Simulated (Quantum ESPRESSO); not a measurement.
# SiC (Moissanite 3C): phonons by level of theory, part 2 of 2

Aim: how far do the phonons of SiC (Moissanite 3C) hang on the functional and the potentials?

Quantum ESPRESSO 7.5; DFT LDA, scalar-relativistic, plane waves, PseudoDojo norm-conserving pseudopotentials.

So far. Step 11 (Modes with the sum rule, PBE, PseudoDojo NC): With PBE and PseudoDojo NC the highest optical mode lies at 777 cm⁻¹, -2.6 % from the first level, in a cell 3.8 % larger. Step 13 (The LO-TO splitting (0 0 1)): The field moves one mode, from 777 to 944 cm⁻¹; the others stay.

### Step 16. Zone-centre response, PBEsol, PseudoDojo NC

It starts from a fresh copy of the ground state of step 15.

Contents of ph.in:

```
phonons
&inputph
   prefix = 'x'
   outdir = './tmp'
   fildyn = 'g.dyn'
   tr2_ph = 1.0d-18
   epsil = .true.
/
0.000000000000 0.000000000000 0.000000000000
```

Launch:

```sh
> OMP_NUM_THREADS=1 mpirun -n 4 ph.x -nk 4 -in ph.in > ph.out
```

The job ended after 47 s (4 MPI ranks of Intel Xeon at 2.70GHz, shared host; 3.1 min of CPU time).

This step gave:

```
miss of the charge sum rule                                       : 0.007870 e
largest acoustic frequency at the zone centre before the sum rule : -5.83 cm⁻¹
highest optical zone-centre mode (no LO-TO term)                  : 788.7 cm⁻¹
lowest optical zone-centre mode                                   : 788.7 cm⁻¹
mean high-frequency dielectric constant                           : 7.058
largest Born charge in size (third of the trace)                  : 2.709 e
```

Born charge (rows field, columns displacement), before the sum rule (e), principal values of the symmetric part by kind of site:

```tsv
atom	atoms with these values	low	middle	high	mean
Si1	1	2.70	2.70	2.70	2.70
C2	1	-2.71	-2.71	-2.71	-2.71
```

In full for C2:

```
-2.71  0.00  0.00
 0.00 -2.71  0.00
 0.00  0.00 -2.71
```

The acoustic modes at Γ come out as far as 5.8 cm⁻¹ from zero, where they should vanish, a small numerical error; the Born charges miss their sum rule by 0.0079 e, which is good.

### Step 17. Modes with the sum rule, PBEsol, PseudoDojo NC

Contents of dynmat.in:

```
&input
   fildyn = 'g.dyn'
   asr = 'simple'
   fileig = 'dynmat.eig'
   lperm = .true.
/
```

Launch:

```sh
> dynmat.x -in dynmat.in > dynmat.out
```

Wall time 0.89 s (1 thread).

Read from the output:

| Item | Value |
| --- | --- |
| mean static dielectric constant | 10.38 |

Unit eigenvectors of the mass-weighted matrix after the sum rule; no LO-TO term. The modes at Γ (shares of kinetic energy by element, %):

```tsv
mode	frequency (cm⁻¹)	symmetry	Si %	C %
1	0.0	acoustic	70	30
2	0.0	acoustic	70	30
3	0.0	acoustic	70	30
4	788.7	T2	30	70
5	788.7	T2	30	70
6	788.7	T2	30	70
```

With PBEsol and PseudoDojo NC the highest optical mode lies at 789 cm⁻¹, -1.2 % from the first level, in a cell 2.2 % larger.

### Step 18. A frozen mode, PBEsol, PseudoDojo NC

Contents of frozen.in:

```
&control
   calculation = 'scf'
   prefix = 'x'
   outdir = './tmp'
   pseudo_dir = './pseudo'
   tprnfor = .true.
/
&system
   ibrav = 0
   nat = 2
   ntyp = 2
   ecutwfc = 82.0
   occupations = 'fixed'
   nbnd = 6
/
&electrons
   conv_thr = 1.0d-11
   mixing_beta = 0.7
   electron_maxstep = 100
/
ATOMIC_SPECIES
 Si     28.0850  Si.upf
 C      12.0110  C.upf
CELL_PARAMETERS angstrom
     0.000000000    2.178703939    2.178703939
     2.178703939    0.000000000    2.178703939
     2.178703939    2.178703939    0.000000000
ATOMIC_POSITIONS crystal
 Si     0.001472202  -0.001472202  -0.001472202
 C      0.246557586   0.253442414   0.253442414
K_POINTS automatic
 10 10 10 0 0 0
```

Launch:

```sh
> OMP_NUM_THREADS=1 mpirun -n 4 pw.x -nk 4 -in frozen.in > frozen.out
```

Wall time 12 s (4 MPI ranks).

This step gave:

```yaml
gap_on_the_k_mesh: 1.139 eV
frequency_from_the_forces: 788.5 cm⁻¹
frequency_from_linear_response: 788.7 cm⁻¹
```

The forces give 788.5 cm⁻¹ against 788.7 cm⁻¹ from linear response after the sum rule.

### Step 19. The LO-TO splitting (0 0 1)

Contents of dynmat.in:

```
&input
   fildyn = 'g.dyn'
   asr = 'simple'
   fileig = 'dynmat.eig'
   q(1) = 0.0
   q(2) = 0.0
   q(3) = 1.0
/
```

Launch:

```sh
> dynmat.x -in dynmat.in > dynmat.out
```

Run time: 0.71 s. Hardware: 1 thread.

This step gave:

- highest mode moved by the LO-TO term: 956.7 cm⁻¹

Zone-centre frequencies as printed; negative means imaginary. Modes:

```tsv
mode	frequency (cm⁻¹)
1	0
2	0
3	0
4	788.7
5	788.7
6	956.7
```

The field moves one mode, from 789 to 957 cm⁻¹; the others stay.

### Step 20. The ladder

Simple sum rule. Levels:

```tsv
functional	potentials	ecutwfc (Ry)	k mesh	volume (Å³/atom)	pressure (GPa)	gap (eV)	optical mode 1 (cm⁻¹)	optical mode 2 (cm⁻¹)	optical mode 3 (cm⁻¹)	mean ε∞	CPU time (s)
LDA	PseudoDojo norm-conserving	82	10x10x10	10.12	-0.07	1.31	798.1	798.1	798.1	6.908	274
PBE	PseudoDojo norm-conserving	82	10x10x10	10.5	-0.07	1.376	777	777	777	6.992	252.2
PBEsol	PseudoDojo norm-conserving	82	10x10x10	10.34	-0.07	1.24	788.7	788.7	788.7	7.058	216.6
```

### Step 21. Results

| Quantity | Value |
| --- | --- |
| space group after relaxation | F-43m |
| volume per atom | 10.1 Å³ |
| gap on the k-mesh | 1.31 eV |
| highest optical zone-centre mode (no LO-TO term) | 798.1 cm⁻¹ |
| highest mode moved by the LO-TO term | 973.4 cm⁻¹ |
| mean high-frequency dielectric constant | 6.91 |
| largest Born charge in size (third of the trace) | 2.73 e |
| mean static dielectric constant | 10.3 |
| imaginary optical modes at the zone centre, first level (no q mesh in this session) | none |
| highest listed optical mode, LDA with PseudoDojo NC | 798.1 cm⁻¹ |
| highest listed optical mode, PBE with PseudoDojo NC | 777.0 cm⁻¹ |
| highest listed optical mode, PBEsol with PseudoDojo NC | 788.7 cm⁻¹ |

**Reading.** Counted from their means, the levels span 3.7 % in volume and 2.7 % in the highest listed mode. Levels with a larger cell give a softer mode. At the LDA level the optical modes of SiC (Moissanite 3C) at the zone centre (no LO-TO term) lie at 798 cm⁻¹. Along the directions run, the highest mode that the macroscopic field moves lies at 973 cm⁻¹. Lattice motion raises the mean dielectric constant from 6.908 to 10.27. The Lyddane-Sachs-Teller relation holds: (ωLO/ωTO)² is 1.49 and ε₀/ε∞ is 1.49. These are harmonic frequencies at zero temperature: anharmonic shifts and linewidths and thermal expansion are left out.

Calculation against experiment:

| quantity | measured | LDA PseudoDojo norm-conserving, Quantum ESPRESSO | PBE PseudoDojo norm-conserving, Quantum ESPRESSO | PBEsol PseudoDojo norm-conserving, Quantum ESPRESSO |
| --- | --- | --- | --- | --- |
| lattice constant a (Å) | 4.357 | 4.326 (-0.7 %) | 4.380 (+0.5 %) | 4.357 (+0.0 %) |
| ε∞ (mean of the tensor) | 6.49 | 6.91 (+6.4 %) | 6.99 (+7.7 %) | 7.06 (+8.7 %) |
| infrared mode, TO at Gamma (cm⁻¹) | 797.5 | 798 (+0.1 %) | 777 (-2.6 %) | 789 (-1.1 %) |

Measured values from arxiv:1210.3244 (2012), arxiv:astro-ph/9903031 (1999) and arxiv:0803.1210 (2008).

Verdict: The lattice constant a is off by -0.7 % at LDA PseudoDojo norm-conserving, Quantum ESPRESSO: fair agreement. Of the levels listed, nearest comes PBEsol PseudoDojo norm-conserving, Quantum ESPRESSO (+0.0 %). The ε∞ is off by +6.4 % at LDA PseudoDojo norm-conserving, Quantum ESPRESSO: good agreement. The infrared mode is off by +0.1 % at LDA PseudoDojo norm-conserving, Quantum ESPRESSO: good agreement. The grades are ours: good and fair within 0.7 and 1.5 % for the lattice constant a, 7 and 18 % for the ε∞ and 3 and 7 % for the infrared mode. Zero-point motion and thermal expansion (measured at up to 292 K) are not in the computed lattice constants and infrared mode.

[Host names and launcher messages were left out of these logs when they were recorded.]

[Logs are printed without paths, hosts, clocks, repeated set-up lines and the standing remarks that a program may print on its own settings, such as how far it seeks lower states.]

[Hosts, paths, dates, database ids (printed as entryN), source tags and the programs' standing remarks are cut or masked in the printed files.]
